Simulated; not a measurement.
# The valence band of CdF2 as photoemission sees it

What would valence photoemission of CdF2 look like, and what sets its shape? Spin–orbit coupling is left out of the bands throughout.

Program: an electronic-structure code. Level of theory: DFT, LDA, plane-wave PAW, default files, scalar-relativistic, in the first sound run; inputs show where later runs differ. Results are calculated unless marked as measured.

## Step 1: The starting structure

The structure is cubic, space group Fm-3m (No. 225). The conventional cell has a = 5.388 Å, b = 5.388 Å, c = 5.388 Å, α = 90.00°, β = 90.00°, γ = 90.00°. Nearest to Cd lie 8 F at 2.33 Å. Nearest to F lie 4 Cd at 2.33 Å. Farther neighbours and most contacts between anions are not listed.

Coordinates:

```cif
data_structure
_symmetry_space_group_name_H-M 'Fm-3m'
_symmetry_Int_Tables_number 225
_cell_length_a 5.3880
_cell_length_b 5.3880
_cell_length_c 5.3880
_cell_angle_alpha 90.000
_cell_angle_beta 90.000
_cell_angle_gamma 90.000
_cell_volume 156.42
loop_
_atom_site_label
_atom_site_type_symbol
_atom_site_symmetry_multiplicity
_atom_site_Wyckoff_symbol
_atom_site_fract_x
_atom_site_fract_y
_atom_site_fract_z
_atom_site_occupancy
Cd1 Cd 4 a 0.00000 0.00000 0.00000 1
F1 F 8 c 0.25000 0.25000 0.75000 1
```

## Step 2: The base run

First the ground state, then the DOS by atom and shell, which the cross sections turn into spectra. The DOS is taken on a denser mesh than the density.

Input file input.yaml:

```yaml
crystal:
  lattice:
    - [0.0, 2.694, 2.694]
    - [2.694, 0.0, 2.694]
    - [2.694, 2.694, 0.0]
  atoms:
    - { symbol: Cd, position: [0.0, 0.0, 0.0] }
    - { symbol: F, position: [0.75, 0.75, 0.75] }
    - { symbol: F, position: [0.25, 0.25, 0.25] }
kpoints:
  mp_grid: { grid: [8, 8, 8] }
  band_path:
    path:
      - [[0.0, 0.0, 0.0], [0.5, 0.0, 0.5], [0.625, 0.25, 0.625]]
      - [[0.375, 0.375, 0.75], [0.0, 0.0, 0.0], [0.5, 0.5, 0.5], [0.5, 0.25, 0.75], [0.5, 0.0, 0.5]]
    npoints: 15
scf:
  occupations: { method: fermi_dirac, width: 0.02 }
  n_extra_bands: 10
hamiltonian:
  xc: lda
  pseudopotentials: { kind: paw }
output:
  forces: true
  stress: true
  dos:
    projected: true
    de: 0.05
    e_range: [-28, 12]
    nscf_kmesh: { grid: [14, 14, 14] }
  fatbands: true
  write_density: true
  write_potential: true
  elf: true
  volumetric_format: npy
```

Run with:

```sh
$ dft run input.yaml --threads 2 --pin off --max-ram 4096MiB --backend cpu --events-out ev --progress --plain --runs-dir out
```

Numbers of over 12 decimals in the logs are rounded to 6 here.

Log:

```text
scf.n_extra_bands = 10 over 17 filled bands (N_el = 34.0): the run solves 27 bands
Engine: dft, x86_64-unknown-linux-gnu
Pseudopotentials: kind: paw
Pseudopotential: Cd, paw, valence charge 20, recommended cutoff 420 eV (normal), Cd.paw
Pseudopotential: F, paw, valence charge 7, recommended cutoff 420 eV (normal), F.paw
Functional definition: SPW92
  exchange = slater_x
  correlation = pw_c
Crystal: 3 atoms, lattice volume = 39.104 Å³
Basis set: ecut = 420 eV, 749 PW (Γ)
Bands: 27, of which v1, the nominal top of the filled ones, is band 17 counted from 1 (16 counted from 0)
Symmetry: 48 space group operations
Space group: Fm-3m (ITA 225), of the structure as read, at distance tolerance 3.4e-5 Å
k-points: 29 of 512
Non-local potential: Cd, projectors of the file, l = 0: 3, l = 1: 2, l = 2: 2, l = 3: 1
Non-local potential: F, projectors of the file, l = 0: 2, l = 1: 2, l = 2: 1
PAW form: soft (Blöchl's): semilocal exchange-correlation on the pseudo side does not see the compensation charge
PAW frozen core: Cd, regenerated for the run's functional, and the local potential with it (the file was generated under x = pbe(κ = 0.804, μ = 0.219515), c = pbe(β = 0.066725))
PAW frozen core: F, regenerated for the run's functional, and the local potential with it (the file was generated under x = pbe(κ = 0.804, μ = 0.219515), c = pbe(β = 0.066725))
PAW one-centre angular grid: Cd, 590 points (default); XC on 64 Gauss nodes
PAW one-centre angular grid: F, 110 points (default); XC on 64 Gauss nodes
Initial density: superposition of atomic densities (neutral atoms: chi_scale 0, normalization atom), corrected by the library's trained network
Initial wavefunctions: pseudopotential atomic-orbital guess
Functional: x = slater, c = lda
SCF iter   1: F=—  HF=-9706.362197 eV  |F-HF|=—  |Δ(HF+E_count)|=         —  Δρ=2.37e-2  dr2=1.56e-1  ethr=1.77e-3  ⟨swp⟩=5.2  Hψ=3441  notcnv=0  defer=2
preconditioner: auto → none  [insulator: Δε(μ)=2.523 eV  Ē_g=21.956 eV  σ=0.020 eV  W_gap=1.00  n_scr=14 (ndim 8)  ℏωp=30.3 eV  f_vac=0.125  D(μ)=0.00/eV (n_scr^D=0)  ε∞_Penn≈2.9]
SCF iter   2: F=—  HF=-9706.325641 eV  |F-HF|=—  |Δ(HF+E_count)|=   3.66e-2  Δρ=1.29e-2  dr2=3.27e-2  ethr=4.59e-4  ⟨swp⟩=2.0  Hψ=1499  notcnv=0  defer=152
SCF iter   3: F=—  HF=-9706.315540 eV  |F-HF|=—  |Δ(HF+E_count)|=   1.01e-2  Δρ=2.03e-3  dr2=7.75e-4  ethr=9.62e-5  ⟨swp⟩=2.0  Hψ=1129  notcnv=0  defer=153
SCF iter   4: F=—  HF=-9706.315295 eV  |F-HF|=—  |Δ(HF+E_count)|=   2.44e-4  Δρ=8.61e-4  dr2=9.27e-5  ethr=2.28e-6  ⟨swp⟩=1.3  Hψ=750  notcnv=0  defer=153
SCF iter   5: F=—  HF=-9706.315243 eV  |F-HF|=—  |Δ(HF+E_count)|=   5.26e-5  Δρ=2.85e-5  dr2=1.56e-7  ethr=2.73e-7  ⟨swp⟩=2.0  Hψ=1007  notcnv=0  defer=153
SCF iter   6: F=-9706.315243 eV  HF=-9706.315243 eV  |F-HF|=3.97e-10  |Δ(HF+E_count)|=   6.79e-9  Δρ=3.90e-6  dr2=2.75e-9  ethr=2.94e-10  ⟨swp⟩=10.3  Hψ=4765  notcnv=0
SCF 1 converged in 6 iterations: F = -9706.315243 eV  dr2 = 2.75e-9
  greatest PAW one-centre occupation: 1.000 electrons in one spin orbital (limit 2), on the Cd atom at site 0 (counted from 0), in its partial waves of l = 0
NSCF: frozen V_eff on 92 k-points
NSCF: frozen V_eff on 104 k-points
SCF converged after 6 iterations
Free energy (F): -9706.315243 eV
Harris-Foulkes:  -9706.315243 eV  (|F-HF|=3.97e-10)
Internal energy: -9706.315243 eV  (E = F + TS)
E sigma→0 (E₀):  -9706.315243 eV
Fermi energy:    7.426565 eV
--- Per-component energies (eV) ---
  E_band       = -492.584581
  E_kinetic    = 914.317245
  E_local      = -4235.666159  (includes V_loc(G=0)·N_el)
  E_nonlocal   = 195.887528
  E_hartree    = 1867.095886
  E_xc         = -329.684026
  E_vxc        = -420.949350  (∫ρ·V_xc dr)
  E_paw        = -4325.406203  (= ΣΔE_a)
  E_vpaw       = -680.367258  (= ΣTr[D̂ρ^β])
  E_aug_tail   = 0.004046  (compensation charges beyond the density's cutoff)
  E_ewald      = -3793.856633
  E_core_change = 0.993072  (= ΣΔE_core)
  E_smearing   = -0.000000  (= −TS)
  E_closure    = -0.000000  (closes the sum)
  Σ components = -9706.315243   (vs F -9706.315243, Δ=0.00e0)
--- Forces (eV/Å), atoms counted from 1 ---
  atom   1  Cd    -0.00000000     0.00000000    -0.00000000
  atom   2  F      0.00000000    -0.00000000    -0.00000000
  atom   3  F      0.00000000     0.00000000     0.00000000
  max |Σ_I F_I| component: 1.62e-17 eV/Å
--- Stress (GPa, compression-positive) ---
       -5.701439       0.000000       0.000000
       -0.000000      -5.701439      -0.000000
       -0.000000      -0.000000      -5.701439
  P = ⅓ Tr σ = -5.7014 GPa (-57.014 kbar)
--- Band table (eV; the first three rows and the last of 29) ---
  k-point 0: bands = [... 13 lower, 4.9860, 5.5243, 5.5243, 5.5243, 8.8108, 18.3132, 18.3132, 18.3132, ... 6 higher]
  k-point 1: bands = [... 13 lower, 4.8842, 5.4009, 5.5296, 5.5296, 9.4079, 17.5914, 18.5472, 18.5472, ... 6 higher]
  k-point 2: bands = [... 13 lower, 4.5988, 4.8550, 5.5601, 5.5601, 10.7242, 16.4229, 19.1520, 19.1520, ... 6 higher]
  k-point 28: bands = [... 13 lower, 4.4373, 4.4373, 5.3715, 6.0000, 13.8134, 17.0721, 17.3896, 17.3896, ... 6 higher]
```

Run time: 4 s. Hardware: 2 threads of AMD EPYC 7R43, shared host; peak memory 0.37 GiB.

Numbers from this step:

```yaml
free_energy: -9706.3152 eV
fermi_energy: 7.427 eV
symmetry_operations: 48
pressure: -5.701 GPa
gap_on_the_k_mesh: 2.811 eV
zero_of_energy: valence-band maximum
share_of_occupied_states_in_no_projected_shell: 0.0055 of the occupied states in the window
gap_on_the_path: 2.811 eV
least_direct_gap_on_the_path: 3.287 eV
valence_top_on_path: 0 eV
```

Electronic bands along the path, in eV, zero at the valence-band maximum; v1 is the highest filled band, c1 the lowest empty one:

```csv
point,v4,v3,v2,v1,c1
Γ,-1.01,-0.48,-0.48,-0.48,2.81
0.47 of the way,-1.78,-0.49,-0.34,-0.34,4.84
X,-3.04,-0.53,-0.09,-0.09,7.74
0.47 of the way,-2.76,-0.58,-0.23,-0.12,7.75
U,-2.35,-0.99,-0.36,-0.20,7.70
jump to K,-2.35,-0.99,-0.36,-0.20,7.70
0.47 of the way,-1.52,-1.24,-0.42,-0.41,5.60
Γ,-1.01,-0.48,-0.48,-0.48,2.81
0.53 of the way,-1.45,-1.24,-0.43,-0.43,4.92
L,-1.90,-1.90,-0.38,-0.38,6.94
0.47 of the way,-1.95,-1.54,-0.47,-0.26,7.26
W,-1.56,-1.56,-0.63,0.00,7.81
0.47 of the way,-2.50,-0.61,-0.59,-0.04,7.78
X,-3.04,-0.53,-0.09,-0.09,7.74
```

Of the projections kept (Cd s, Cd d, F s, F p, not projected), the largest for each band there; the rest of the weight can lie on other orbitals:

```csv
point,v4,v3,v2,v1,c1
Γ,F p 0.99,F p 0.72,F p 0.72,F p 0.72,Cd s 0.80
X,F p 0.97,F p 1.00,F p 0.89,F p 0.89,Cd s 0.75
U,F p 0.72,F p 0.96,F p 0.94,F p 0.86,Cd s 0.77
K,F p 0.72,F p 0.96,F p 0.94,F p 0.86,Cd s 0.77
Γ,F p 0.99,F p 0.72,F p 0.72,F p 0.72,Cd s 0.80
L,F p 0.98,F p 0.98,F p 0.78,F p 0.78,Cd s 0.74
```

The DOS has structure finer than the step of the table below, so its rows give means over 2 eV, whole bins alone (the curve runs from -21.9 to 13.4 eV). Peaks (eV: height): total -19.7: 7.73, -5.1: 11.2, -4.3: 16.4, -0.4: 16.8; F 2p -5.1: 2.88, -1.9: 4.55, -0.4: 14.0; Cd 4d -5.1: 8.18, -4.3: 15.5, -0.4: 2.70; Cd 5s -20.1: 0.232, -3.4: 0.587, 7.7: 1.06; Cd 5p* 9.8: 2.35, 13.1: 2.26.

* holds the states left over by the projection beside any projected weight of its own. The DOS by E, zero at the valence-band maximum; means over each step; values in states/eV/cell:

```csv
E (eV),total,F 2p,Cd 4d,Cd 5s,Cd 5p*,F 2s
-20,2.00,0.00346,0.0189,0.0573,4.8e-4,1.92
-18,0,0,0,0,0,0
-16,0,0,0,0,0,0
-14,0,0,0,0,0,0
-12,0,0,0,0,0,0
-10,0,0,0,0,0,0
-8,0,0,0,0,0,0
-6,1.67,0.425,1.23,0.0116,0.00293,0.00122
-4,4.00,0.745,3.11,0.117,0.00652,0.0203
-2,2.90,2.47,0.307,0.0534,0.0532,0.0144
0,2.43,2.08,0.328,0.00347,0.0118,0.00203
2,0.00102,3.1e-5,0,8.0e-4,1.1e-5,1.8e-4
4,0.112,0.0164,1.2e-4,0.0811,0.00126,0.0136
6,0.448,0.0887,5.6e-4,0.328,0.00893,0.0225
8,0.452,0.0890,2.7e-4,0.335,0.0221,0.00560
10,0.954,0.0185,4.2e-4,0.00378,0.931,5.2e-4
12,0.914,0.0132,2.3e-4,0.00251,0.898,4.2e-4
```

Sums over each group's atoms; a table of it gives point samples, which can step over narrow peaks. Table of DOS of the group by E, zero at the valence-band maximum; values in states/eV:

```csv
E (eV),F2: F 2p,Cd1: Cd 4d,Cd1: Cd 5s,F2: F 2s
-20,0.00783,0.0314,0.183,4.43
-18,0,0,0,0
-16,0,0,0,0
-14,0,0,0,0
-12,0,0,0,0
-10,0,0,0,0
-8,0,0,0,0
-6,0,0,0,0
-4,0.0242,0.482,0.00225,0.00684
-2,3.81,0.403,0.0305,0.0172
0,1.53,0.202,6.7e-5,9.8e-5
2,0,0,0,0
4,0.0148,1.0e-4,0.0783,0.0143
6,0.0762,5.5e-4,0.281,0.0223
8,0,0,0,0
10,0.0344,9.0e-4,0.00677,8.4e-4
12,0.0108,1.0e-4,0.00244,4.5e-4
```

This run's widths, added to any smearing of the DOS itself: Gaussian 0.35 eV, Lorentzian 0.05 eV plus 0.08 an eV of depth. The intensity by binding energy, zero at the valence-band maximum; values in % of the maximum within 13 eV:

```csv
binding energy (eV),21.2 eV,150 eV,1486.7 eV,8047.8 eV,9251.7 eV
-1,0.951,0.939,0.503,0.521,0.531
0,29.9,30.0,6.91,6.02,6.00
1,26.7,27.1,5.95,5.62,5.73
2,50.0,50.6,10.7,10.2,10.4
3,22.7,22.5,9.76,13.1,14.2
4,25.1,16.4,48.2,48.7,48.8
5,40.3,28.6,65.2,65.1,65.1
6,6.06,4.51,9.23,9.26,9.28
7,1.44,1.16,2.21,2.28,2.30
8,0.681,0.625,1.06,1.14,1.16
9,0.405,0.446,0.655,0.747,0.767
10,0.272,0.377,0.474,0.584,0.607
11,0.196,0.361,0.387,0.522,0.550
12,-,0.382,0.353,0.522,0.557
13,-,0.441,0.356,0.578,0.623
14,-,0.552,0.400,0.702,0.763
15,-,0.754,0.502,0.938,1.03
16,-,1.14,0.715,1.40,1.54
17,-,1.99,1.20,2.41,2.66
18,-,4.32,2.54,5.21,5.75
19,-,12.8,7.44,15.3,16.9
20,-,21.9,12.7,26.6,29.4
21,-,8.65,5.04,10.6,11.7
```

Maxima picked by a test of local sharpness, so broad peaks and shoulders can be missing; peaks within 0.45 eV of a curve's cut are left out. Valence peaks, by row:

```csv
photon energy (eV),binding energy (eV),height (% of the maximum within 13 eV),main shell,its share (%)
21.2,4.413,49.72,Cd 4d,80.97
21.2,3.263,23.24,F 2p,80.64
21.2,2.013,50.3,F 2p,93.55
21.2,0.4128,100,F 2p,92.38
150,19.81,22.68,F 2s,99.29
150,5.113,28.92,F 2p,53.89
150,4.463,31.44,Cd 4d,65.53
150,2.013,50.89,F 2p,96.02
150,0.4128,100,F 2p,95.92
1487,19.81,13.19,F 2s,97.16
1487,4.413,100,Cd 4d,99.06
1487,2.213,11.37,Cd 4d,75.31
1487,0.4128,24.04,Cd 4d,77.61
8048,19.81,27.39,F 2s,95.99
8048,4.413,100,Cd 4d,98.27
8048,2.363,11.42,Cd 4d,74.88
8048,0.4128,21.04,Cd 4d,88
9252,19.81,30.26,F 2s,95.7
9252,4.413,100,Cd 4d,98
9252,0.4128,20.98,Cd 4d,87.99
```

Shapes are the site's partial DOS without matrix elements, which overweights lines from ligand s bands. Intensity, F K against emission energy less the core level's binding energy, zero at the valence-band maximum; read off at these points:

```csv
emission energy less the core level's binding energy (eV),"intensity, F K (% of the unpolarised maximum)"
-21.50,0.0453
-21.00,0.0541
-20.50,0.0683
-20.00,0.0834
-19.50,0.0839
-19.00,0.0727
-18.50,0.0648
-18.00,0.0622
-17.50,0.0627
-17.00,0.0650
-16.50,0.0684
-16.00,0.0728
-15.50,0.0780
-15.00,0.0842
-14.50,0.0913
-14.00,0.0996
-13.50,0.109
-13.00,0.121
-12.50,0.134
-12.00,0.149
-11.50,0.168
-11.00,0.191
-10.50,0.220
-10.00,0.255
-9.50,0.301
-9.00,0.363
-8.50,0.447
-8.00,0.569
-7.50,0.761
-7.00,1.10
-6.50,1.80
-6.00,3.91
-5.50,12.0
-5.14,17.8
-5.00,17.2
-4.50,13.3
-4.00,9.25
-3.50,18.6
-3.00,25.9
-2.50,39.9
-2.00,56.4
-1.94,56.4
-1.50,46.9
-1.00,36.7
-0.50,92.3
-0.44,98.7
0.00,38.0
0.50,5.52
1.00,2.40
```

Valence density in the ac plane of a cell with a along [110], b along [-110] and c along [001] of the cube at fractional y = 0.000, with atoms of Cd and F within 0.2 Å of it. It is the smooth field of the valence electrons, not physical close to the nuclei.

Ten steps, logarithmic in the rise over the least value, from '_' (0 e/Å³) to '@' (22 e/Å³), each cell a mean:
```
@@##==..........==##@@%%**::........::**%%
**++::::--==--::::++****--::::====::::--**
::....--**##**--....::::..::++####==::..::
____..--##%%##--..________::++%%%%++::____
______::++**++::__________..==****--..____
______..::::::..____________..::::..______
__________________________________________
________......________________....________
______..--==--..__________..::====::..____
____..--**##**--..________::++####==..____
......--##%%##--..........::++%%%%++::....
==--..::++**++::..--==--::::==****==::::--
%%**--..::::::..--**%%##++::..::::..::++##
@@%%==..______..==%%@@@@**::..____..--**@@
```
Columns run along a (7.6 Å), rows up along c (5.4 Å), edges of the conventional cell, whose origin can differ from the input's. Atoms in or near the plane, at fractional coordinates: Cd at (0.00, 0.00), Cd at (0.50, 0.00), F at (0.25, 0.75), F at (0.75, 0.75), F at (0.25, 0.25), F at (0.75, 0.25).

Electrostatic potential energy in the ac plane of a cell with a along [110], b along [-110] and c along [001] of the cube at fractional y = 0.000, with atoms of Cd and F within 0.2 Å of it. With pseudopotentials it is smooth inside the atoms' cores, unlike the true potential.

Ten even steps from '_' (-34 eV) to '@' (14 eV), each cell a mean:
```
::--++%%@@@@@@%%++--::--==##@@@@@@@@##==--
==++##@@%%**%%@@##++====**%%%%####%%%%**==
##%%@@%%::__::%%@@%%####%%@@++____++@@%%##
@@@@@@##..__..##@@@@@@@@@@@@--____==@@@@@@
@@@@@@@@==::==@@@@@@@@@@@@@@##::--##@@@@@@
@@@@@@@@@@@@@@@@@@@@@@@@@@@@@@@@@@@@@@@@@@
@@@@@@@@@@@@@@@@@@@@@@@@@@@@@@@@@@@@@@@@@@
@@@@@@@@@@@@@@@@@@@@@@@@@@@@@@@@@@@@@@@@@@
@@@@@@@@%%**%%@@@@@@@@@@@@@@@@####@@@@@@@@
@@@@@@%%::__::%%@@@@@@@@@@@@++____++@@@@@@
%%@@@@##..__..##@@@@%%%%@@@@--____==@@@@%%
++**%%%%==::==%%%%**++**##@@##::--##%%##**
--==**%%@@@@@@%%**==----++##@@@@@@@@##++--
..--++%%@@@@@@%%++--..::==##@@@@@@@@**==::
```
Columns run along a (7.6 Å; values clipped at the 3rd and 97th percentile), rows up along c (5.4 Å), edges of the conventional cell, whose origin can differ from the input's. Atoms in or near the plane, at fractional coordinates: Cd at (0.00, 0.00), Cd at (0.50, 0.00), F at (0.25, 0.75), F at (0.75, 0.75), F at (0.25, 0.25), F at (0.75, 0.25).

ELF in the ac plane of a cell with a along [110], b along [-110] and c along [001] of the cube at fractional y = 0.000, with atoms of Cd and F within 0.2 Å of it. It is the smooth field of the valence electrons, not physical close to the nuclei.

Ten even steps from '_' (0.00) to '@' (0.83), each cell a mean:
```
%%**--..::--::..--**%%##++::..::::..::++%%
++==..--##%%##--::==++++::..++%%%%++::--++
::....##@@%%@@**::..::::..==@@%%%%%%==..::
____--%%%%**%%%%--______..**@@####@@++..__
____::##@@@@@@##::______..++%%@@@@%%==..__
____..--++**++--..________::==****==::____
________....__________________....________
______..::--::..____________..::::::______
____..++%%%%##++..________--##%%%%**--____
____--%%@@%%@@##--______..++@@%%%%@@++..__
..__::%%%%**%%%%::__......++@@####@@++....
--::..++@@@@@@++..::----..--##@@@@##::..--
**++::::++**==..::++****==..--****--..==**
@@##==..__..__..==##@@%%++::__....__::++%%
```
Columns run along a (7.6 Å), rows up along c (5.4 Å), edges of the conventional cell, whose origin can differ from the input's. Atoms in or near the plane, at fractional coordinates: Cd at (0.00, 0.00), Cd at (0.50, 0.00), F at (0.25, 0.75), F at (0.75, 0.75), F at (0.25, 0.25), F at (0.75, 0.25).

The spectra weight each projected shell by its atomic cross section (Dirac–Hartree–Slater) and angular factor, for unpolarised light with the analyser at 54.7° from the beam. Broadening, on top of any smearing of the DOS itself: a Gaussian of 0.35 eV and a Lorentzian of 0.05 eV plus 0.08 times the binding energy (full widths), Fermi edge at 20 K. Curves are cut 10 eV under the photon energy, above any shell that the free atom's threshold puts out of reach, or at the lower edge of the window: 11.2 eV at 21.2 eV, 22 eV at 150 eV, 22 eV at 1486.7 eV, 22 eV at 8047.8 eV and 22 eV at 9251.7 eV. A star in tables and legends marks shells that hold the states left over by the projection (0.5 % of the filled ones), a stand-in for orbitals that the files don't project on. Dipole terms alone, which is rough above 3 keV; no background, satellites or final-state effects.

Share of each shell in the spectrum's area (%), by photon energy:

```csv
shell,21.2 eV,150 eV,1486.7 eV,8047.8 eV,9251.7 eV
Cd 5s,0.0,0.2,0.5,4.1,4.9
Cd 4d,29.2,13.2,78.7,66.0,63.5
F 2s,0.0,22.7,16.3,28.2,29.9
F 2p,70.7,63.8,4.4,1.5,1.4
```

At this lattice the functional leaves a pressure of -5.7 GPa, which narrows the bands against the functional's own equilibrium.

[end of part 1 of 3]

[Logs are printed without paths, hosts, clocks, repeated set-up lines and the standing remarks that a program may print on its own settings, such as how far it seeks lower states.]

[Hosts, paths, dates, database ids (printed as entryN), source tags and the programs' standing remarks are cut or masked in the printed files.]

[Maps of the electrostatic potential energy from the program leave out the sawtooth potential of an applied field or a dipole correction, so their vacuum need not be flat; work functions include it.]

[Peak lists hold at most the 14 tallest peaks of each spectrum; further lines can be left out.]
